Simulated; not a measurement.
**A convergence test on Sr2Nb2O7 (Cmc2_1): k mesh of the hybrid**

How far can the k mesh of the hybrid be lowered for the gap of Sr2Nb2O7 (Cmc2_1)?

Program: an electronic-structure code. Level of theory: DFT, HSE06, plane waves, PAW. Results are calculated unless marked as measured.

Report form: the programs' logs are mostly left out.

### 1. The structure

The structure is orthorhombic, space group Cmc2_1 (No. 36). Conventional cell: a = 3.933 Å, b = 26.726 Å, c = 5.683 Å, α = 90.00°, β = 90.00°, γ = 90.00°. Nearest to Sr lie 12 O at 2.54 to 2.98 Å. Sr has 7 O at 2.44 to 3.03 Å nearest. Nearest to Nb lie 6 O at 1.83 to 2.23 Å. Nearest to Nb lie 6 O at 1.84 to 2.19 Å. O has 2 Nb at 1.95 to 2.07 Å and 2 Sr at 2.54 Å nearest. Nearest to O lie 1 Nb at 1.83 Å and 3 Sr at 2.51 to 2.65 Å. Farther neighbours and most contacts between anions are not listed.

Geometry: measured cell, ions relaxed with LDA. The runs that relaxed it are not among those shown. The default PAW set here is soft_2. Its files were made with PBE.

### 2. k mesh of the hybrid: 2×2×2

The input, input.yaml:

```yaml
crystal:
  lattice:
    - [1.9665, -13.363, 0.0]
    - [1.9665, 13.363, 0.0]
    - [0.0, 0.0, 5.683]
  atoms:
    - { symbol: Sr, position: [0.5521877735, 0.4478122265, 0.5350979701] }
    - { symbol: Sr, position: [0.4478122265, 0.5521877735, 0.0350979701] }
    - { symbol: Sr, position: [0.2884570159, 0.7115429841, 0.4875494494] }
    - { symbol: Sr, position: [0.7115429841, 0.2884570159, 0.9875494494] }
    - { symbol: Nb, position: [0.1606484813, 0.8393515187, 0.5150898079] }
    - { symbol: Nb, position: [0.8393515187, 0.1606484813, 0.0150898079] }
    - { symbol: Nb, position: [0.9434264842, 0.0565735158, 0.5349215033] }
    - { symbol: Nb, position: [0.0565735158, 0.9434264842, 0.0349215033] }
    - { symbol: O, position: [0.0935471133, 0.9064528867, 0.3315407553] }
    - { symbol: O, position: [0.9064528867, 0.0935471133, 0.8315407553] }
    - { symbol: O, position: [0.2020724294, 0.7979275706, 0.2582045411] }
    - { symbol: O, position: [0.7979275706, 0.2020724294, 0.7582045411] }
    - { symbol: O, position: [0.5473132226, 0.4526867774, 0.0581390819] }
    - { symbol: O, position: [0.4526867774, 0.5473132226, 0.5581390819] }
    - { symbol: O, position: [0.9940311537, 0.0059688463, 0.2826369759] }
    - { symbol: O, position: [0.0059688463, 0.9940311537, 0.7826369759] }
    - { symbol: O, position: [0.8925161746, 0.1074838254, 0.3171551388] }
    - { symbol: O, position: [0.1074838254, 0.8925161746, 0.8171551388] }
    - { symbol: O, position: [0.3501854685, 0.6498145315, 0.0412420124] }
    - { symbol: O, position: [0.6498145315, 0.3501854685, 0.5412420124] }
    - { symbol: O, position: [0.7875113644, 0.2124886356, 0.234822764] }
    - { symbol: O, position: [0.2124886356, 0.7875113644, 0.734822764] }
kpoints:
  mp_grid: { grid: [2, 2, 2] }
  band_path:
    path:
      - [0.0, 0.0, 0.0]
      - [-0.5, 0.5, 0.0]
      - [-0.25541402, 0.74458598, 0.0]
      - [0.25541402, 0.25541402, 0.0]
      - [0.0, 0.0, 0.5]
      - [0.25541402, 0.25541402, 0.5]
      - [-0.25541402, 0.74458598, 0.5]
      - [-0.5, 0.5, 0.5]
      - [0.0, 0.5, 0.0]
    npoints: 1
hamiltonian:
  xc: hse06
scf:
  occupations: { method: fixed }
  n_extra_bands: 11
output:
  eigenvalues: true
```

Started as:

```
dft run input.yaml --threads 24 --pin off --max-ram 82944MiB --backend cuda --events-out ev --progress --plain --runs-dir out --devices 1 --max-vram 78GiB
```

The job ended after 13 s (1 × NVIDIA GB200 (shared by 2 runs) with 24 threads of Arm Neoverse V2, shared host; peak memory 1.9 GiB; 88 s of CPU time).

Numbers from this step:

```
gap                     : 4.118 eV
valence top at          : k = (0.000, 0.500, 0.000)
conduction bottom at    : Γ
least direct gap        : 4.217 eV
exact-exchange fraction : 0.25
```

The gap is indirect, with the least direct gap 0.10 eV higher.

### 3. k mesh of the hybrid: 4×4×2

Edit input.yaml of step 2 so:

```diff
@@ -29,3 +29,3 @@
 kpoints:
-  mp_grid: { grid: [2, 2, 2] }
+  mp_grid: { grid: [4, 4, 2] }
   band_path:
```

Run time: 23 s. Hardware: 1 × NVIDIA GB200 (shared by 2 runs) with 24 threads; peak memory 2.8 GiB.

Numbers from this step:

- gap: 4.113 eV
- valence top at: k = (0.000, 0.500, 0.000)
- conduction bottom at: Γ
- least direct gap: 4.216 eV

The gap is 4.113 eV, −0.005 eV from the run before at this level.

### 4. k mesh of the hybrid: 6×6×4

Edit input.yaml of step 3 so:

```diff
@@ -29,3 +29,3 @@
 kpoints:
-  mp_grid: { grid: [4, 4, 2] }
+  mp_grid: { grid: [6, 6, 4] }
   band_path:
```

The job ended after 73 s (1 × NVIDIA GB200 (shared by 2 runs) with 24 threads; peak memory 6.1 GiB; 20 min of CPU time).

Numbers from this step:

```
gap                  : 4.112 eV
valence top at       : k = (0.000, 0.500, 0.000)
conduction bottom at : Γ
least direct gap     : 4.216 eV
```

The gap is 4.112 eV, −0.001 eV from the run before at this level.

### 5. The series

Differences are against the last row; a negative gap means that bands overlap, and a run with a band path holds that path's time. Times are wall times on 1 × NVIDIA GB200 (shared by 2 runs) with 24 threads of Arm Neoverse V2, shared host, good to a factor of about two.

```csv
k mesh of the hybrid,gap (eV),direct gap (eV),gap error (eV),energy error (meV/atom),irreducible k,time
2×2×2,4.118,4.217,+0.005,+5.4,6,13 s
4×4×2,4.113,4.216,+0.001,+0.7,14,23 s
6×6×4,4.112,4.216,+0.000,+0.0,39,73 s
```

### 6. What came out

| Quantity | Value |
| --- | --- |
| 2×2×2 | 4.118 eV |
| 4×4×2 | 4.113 eV |
| 6×6×4 | 4.112 eV |

In words: The gap holds to 0.02 eV from 2×2×2 on, the cheapest setting tried. At 2×2×2 the gap is off by +0.005 eV and the energy by +5 meV/atom. The gap is read over the mesh and added points near the edges, so meshes differ mainly through the density and, for a hybrid, the exchange operator.

[Paths, hosts, dates, memory and timing lines, banners, echoed tables and standing remarks are left out of the program output.]

[Logs are printed without paths, hosts, clocks, repeated set-up lines and the standing remarks that a program may print on its own settings, such as how far it seeks lower states.]

[Runs of the session that timed out or met a known fault of the program may be left out.]

[Cells called generated may have been cut or substituted from an entry of the Crystallography Open Database or the Materials Project.]

[Hosts, paths, dates, database ids (printed as entryN), source tags and the programs' standing remarks are cut or masked in the printed files.]
